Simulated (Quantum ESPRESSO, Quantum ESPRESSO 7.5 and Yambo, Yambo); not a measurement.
# ZrS2 (P-3m1): Bethe-Salpeter spectra with Yambo

Aim: the absorption spectrum of ZrS2 (P-3m1) with electron-hole interaction, and what each part of the kernel does.

Main program and level: Quantum ESPRESSO 7.5 and Yambo 5.3.0; PBE and many-body steps on it, plane waves.

**1. The structure**

It takes space group P-3m1 (No. 164, trigonal). The conventional cell has a = 3.691 Å, b = 3.691 Å, c = 6.041 Å, α = 90.00°, β = 90.00°, γ = 120.00°. Nearest to Zr lie 6 S at 2.57 Å. Nearest to S lie 3 Zr at 2.57 Å. Farther neighbours and most contacts between anions are not listed.

The cell and positions are those that the Materials Project relaxed with its own functionals (PBE, PBE+U or r2SCAN), kept fixed.

**2. Empty states on the mesh, 6×6×4 mesh, 117 bands**

This step: Quantum ESPRESSO 7.5; DFT, PBE, plane waves, norm-conserving pseudopotentials.

The sums over transitions need many empty states on a uniform mesh; this step solves for them.

pw.in reads:

```
&control
  calculation = 'nscf'
  prefix = 'x'
  outdir = 'o'
  pseudo_dir = 'pseudo'
/
&system
  ibrav = 0
  nat = 3
  ntyp = 2
  ecutwfc = 58.0
  nbnd = 117
  force_symmorphic = .true.
/
&electrons
  conv_thr = 1e-9
  electron_maxstep = 80
  diago_full_acc = .true.
  diago_thr_init = 5e-6
/
ATOMIC_SPECIES
  Zr 91.224 Zr.upf
  S 32.06 S.upf
CELL_PARAMETERS angstrom
  3.6913825498 0.0000000000 0.0000000000
  -1.8456912749 3.1968310632 0.0000000000
  0.0000000000 0.0000000000 6.0410770100
ATOMIC_POSITIONS crystal
  Zr 0.0000000000 0.0000000000 0.0000000000
  S 0.6666666667 0.3333333333 0.7620900300
  S 0.3333333333 0.6666666667 0.2379099700
K_POINTS automatic
  6 6 4 0 0 0
```

Run with:

```console
OMP_NUM_THREADS=1 mpirun -n 4 pw.x -nk 4 -in pw.in > pw.out
```

Log:

```text
Program PWSCF v.7.5 starts

     This program is part of the open-source Quantum ESPRESSO suite
     for quantum simulation of materials; please cite
         "P. Giannozzi et al., J. Phys.:Condens. Matter 21 395502 (2009);
         "P. Giannozzi et al., J. Phys.:Condens. Matter 29 465901 (2017);
         "P. Giannozzi et al., J. Chem. Phys. 152 154105 (2020);
     in publications or presentations arising from this work. More details at

     Atomic positions and unit cell read from directory:
     o/x.save/

     Message from routine setup:
[...]
52.2101  52.2101  52.7118  52.8142  52.8142  53.5921  53.8498  55.7779
     [... 3 further rows ...]
    65.2624  65.5063  66.0824  66.0824  66.3931  67.1798  68.7208  68.7208
    69.0544  70.2026  70.7232  70.7232  71.1454

          k = 0.0000 0.1925 0.0000 (  3585 PWs)   bands (ev):

     [... further k-points ...]

     highest occupied, lowest unoccupied level (ev):     6.4410    7.5104

     XML data file, pseudopotentials, collected wavefunctions

=------------------------------------------------------------------------------=
   JOB DONE.
=------------------------------------------------------------------------------=
```

Wall time 21 s (4 MPI ranks of Arm Neoverse V1, shared host); peak memory 0.34 GiB.

Numbers from this step:

* gap: 1.069 eV
* k of the valence top: 0, 0, 0
* k of the conduction bottom: 0, -0.5, -0.5
* least direct gap: 1.628 eV
* k points computed: 24
* lowest point of the top converged band, above the valence top: 64.7044 eV

On this mesh the gap is 1.069 eV.

The density comes from a self-consistent run that is not shown.

**3. Conversion and set-up**

This step: Yambo 5.3.0; conversion and set-up on PBE, plane waves, norm-conserving pseudopotentials.

The states are converted to the many-body program's format and the q mesh is built.

Run with:

```console
(cd o/x.save; p2y > p2y.log; mv SAVE ../..); yambo > setup.log
```

Log:

```text
 Yambo, version 5.3.0

 [02] CORE Variables Setup
 =========================

  [02.01] Unit cells
  ==================

  Cell kind             :  HCP
  Atoms in the cell     :  Zr  S
  number of Zr atoms    :  1
  number of S  atoms    :  2

  List of atomic masses
  Mass of Zr    :  91.22400
  Mass of S     :  32.06000

  List of atomic coordinates    : [cc]
  Zr1       :  0.000000  0.000000  0.000000  order 1
  S1       :  3.487851  2.013712  8.700005  order 2
  S2       : -0.34879E-09   4.0274       2.7160      order 3

[...]
Q [ 1]         [rlu]:  0.000000  0.000000  0.000000
 Q [ 2]         [rlu]:  0.000000  0.000000  0.250000
 Q [ 3]         [rlu]:  0.000000  0.000000 -0.500000
[...]
Q [ 8]         [rlu]: -0.18989E-17  0.33333      0.25000
 Q [ 9]         [rlu]: -0.18989E-17  0.33333     -0.50000
 Q [10]         [rlu]:  0.28483E-17 -0.50000       0.0000
     [... 12 further rows ...]
 Q [23]         [rlu]: -0.18989E-17  0.33333     -0.25000
 Q [24]         [rlu]: -0.166667  0.500000 -0.250000

  [03.01] X indexes
  =================

   [03.01.01] Sigma indexes
   ========================

 [06] Game Over & Game summary
```

**4. Screening and self-energy, 6×6×4 mesh, 117 bands, screening to 122.5 eV**

Now the one-shot GW correction: screening in the RPA, then the self-energy of the levels asked for.

This step: G0W0 on PBE, plane waves, norm-conserving pseudopotentials.

gw1.in reads:

```
HF_and_locXC
gw0
dyson
ppa
em1d
rim_cut
RandQpts= 1000000
RandGvec= 1 RL
EXXRLvcs= 58 Ry
VXCRLvcs= 232 Ry
Chimod= "HARTREE"
% BndsRnXp
 1 | 117 |
%
NGsBlkXp= 9 Ry
% LongDrXp
 1 | 1 | 1 |
%
% GbndRnge
 1 | 117 |
%
DysSolver= "n"
ExtendOut
PPAPntXp= 27.21138 eV
% QPkrange
 1 | 1 | 11 | 14 |
 12 | 12 | 11 | 14 |
%
```

Run with:

```console
OMP_NUM_THREADS=1 mpirun -n 4 yambo -F gw1.in -J gw1 -C gw1 > gw1.log
```

Log:

```text
 Yambo, version 5.3.0

 [02] CORE Variables Setup
 =========================

  [... cell, symmetries and grids as in the set-up ...]

  [02.05] Energies & Occupations
  ==============================

  [X] === General ===
  [X] Electronic Temperature                        :  0.000000  0.000000 [eV K]
  [X] Bosonic    Temperature                        :  0.000000  0.000000 [eV K]
  [X] Finite Temperature mode                       : no
  [X] El. density                                   :  0.33666E+24 [cm-3]
[...]
QP @ state[ 1 ] b range                          :  11  14
   QP @ state[ 2 ] K range                          :  12  12
   QP @ state[ 2 ] b range                          :  11  14
   GF energies kind                                 : Perdew, Burke & Ernzerhof(X)+Perdew, Burke & Ernzerhof(C)
   GF WF`s kind                                     : Perdew, Burke & Ernzerhof(X)+Perdew, Burke & Ernzerhof(C)
   Xs energies kind                                 : Perdew, Burke & Ernzerhof(X)+Perdew, Burke & Ernzerhof(C)
   Xs WF`s kind                                     : Perdew, Burke & Ernzerhof(X)+Perdew, Burke & Ernzerhof(C)

 [11] Game Over & Game summary
```

Numbers from this step:

```
G0W0 gap on the points computed              : 2.126 eV
starting gap on the mesh                     : 1.069 eV
k of the valence top                         : 0, 0, 0
k of the conduction bottom                   : 0, -0.5, -0.5
least direct G0W0 gap on the computed points : 2.881 eV
```

The gap on the mesh goes from 1.07 eV to 2.13 eV, a correction of +1.06 eV.

The gap opens by 1.056 eV; the next steps shift the empty bands rigidly by 1.254 eV, the correction at the start's least direct gap.

**5. Empty states on the mesh, 6×6×4 mesh, 28 bands**

This step: Quantum ESPRESSO 7.5; DFT, PBE, plane waves, norm-conserving pseudopotentials.

pw.in: that of step 2 with these lines changed.

```diff
@@ -11,3 +11,3 @@
   ecutwfc = 58.0
-  nbnd = 117
+  nbnd = 28
   force_symmorphic = .true.
```

Run with:

```console
OMP_NUM_THREADS=1 mpirun -n 4 pw.x -nk 4 -in pw.in > pw.out
```

Log:

```text
[banner, memory and clock lines left out]
Program PWSCF v.7.5 starts

     Atomic positions and unit cell read from directory:
     o/x.save/

     Message from routine setup:
     using ibrav=0 with symmetry is DISCOURAGED, use correct ibrav instead

     G-vector sticks info

     bravais-lattice index     =            0
     lattice parameter (alat)  =       6.9757  a.u.
     unit-cell volume          =     481.0827 (a.u.)^3
     number of atoms/cell      =            3
     number of atomic types    =            2
     number of electrons       =        24.00
[...]
20.3922  20.3922  20.5843  20.5843

          k = 0.0000 0.0000 0.1528 (  3598 PWs)   bands (ev):

[...]
19.4831  20.1814  20.4189  20.4189

          k = 0.0000 0.0000-0.3055 (  3616 PWs)   bands (ev):

[...]
3.7414   4.9202   6.3023   6.3023   8.0432   8.0432   9.2256  11.7687
    11.7687  12.7497  13.9859  15.5063  16.2082  16.2082  18.8268  19.2300
    19.2300  19.9188  19.9188  20.1275

          k = 0.0000 0.1925 0.0000 (  3585 PWs)   bands (ev):

     [... further k-points ...]

     highest occupied, lowest unoccupied level (ev):     6.4410    7.5104

     XML data file, pseudopotentials, collected wavefunctions
```

Wall time 4.6 s (4 MPI ranks); peak memory 0.23 GiB; 18 s of CPU time.

Numbers from this step:

```
gap                                                           : 1.069 eV
k of the valence top                                          : 0, 0, 0
k of the conduction bottom                                    : 0, -0.5, -0.5
least direct gap                                              : 1.628 eV
k points computed                                             : 24
lowest point of the top converged band, above the valence top : 13.69 eV
```

On this mesh the gap is 1.069 eV.

**6. Conversion and set-up**

This step: Yambo 5.3.0; conversion and set-up on PBE, plane waves, norm-conserving pseudopotentials.

Run with:

```console
(cd o/x.save; p2y > p2y.log; mv SAVE ../..); yambo > setup.log
```

Log:

```text
 Yambo, version 5.3.0

 [02] CORE Variables Setup
 =========================

  [02.01] Unit cells
  ==================

  Cell kind             :  HCP
  Atoms in the cell     :  Zr  S
  number of Zr atoms    :  1
  number of S  atoms    :  2

  List of atomic masses
  Mass of Zr    :  91.22400
  Mass of S     :  32.06000

  List of atomic coordinates    : [cc]
  Zr1       :  0.000000  0.000000  0.000000  order 1
  S1       :  3.487851  2.013712  8.700005  order 2
  S2       : -0.34879E-09   4.0274       2.7160      order 3

[...]
Q [ 1]         [rlu]:  0.000000  0.000000  0.000000
 Q [ 2]         [rlu]:  0.000000  0.000000  0.250000
 Q [ 3]         [rlu]:  0.000000  0.000000 -0.500000
[...]
Q [ 8]         [rlu]: -0.18989E-17  0.33333      0.25000
 Q [ 9]         [rlu]: -0.18989E-17  0.33333     -0.50000
 Q [10]         [rlu]:  0.28483E-17 -0.50000       0.0000
     [... 12 further rows ...]
 Q [23]         [rlu]: -0.18989E-17  0.33333     -0.25000
 Q [24]         [rlu]: -0.166667  0.500000 -0.250000

  [03.01] X indexes
  =================

   [03.01.01] Sigma indexes
   ========================

 [06] Game Over & Game summary
```

[end of part 1 of 4]

[Paths, hosts, dates, memory and timing lines, banners, echoed tables and standing remarks are left out of the program output.]

[Logs are printed without paths, hosts, clocks, repeated set-up lines and the standing remarks that a program may print on its own settings, such as how far it seeks lower states.]

[Runs of the session that timed out or met a known fault of the program may be left out.]

[Hosts, paths, dates, database ids (printed as entryN), source tags and the programs' standing remarks are cut or masked in the printed files.]
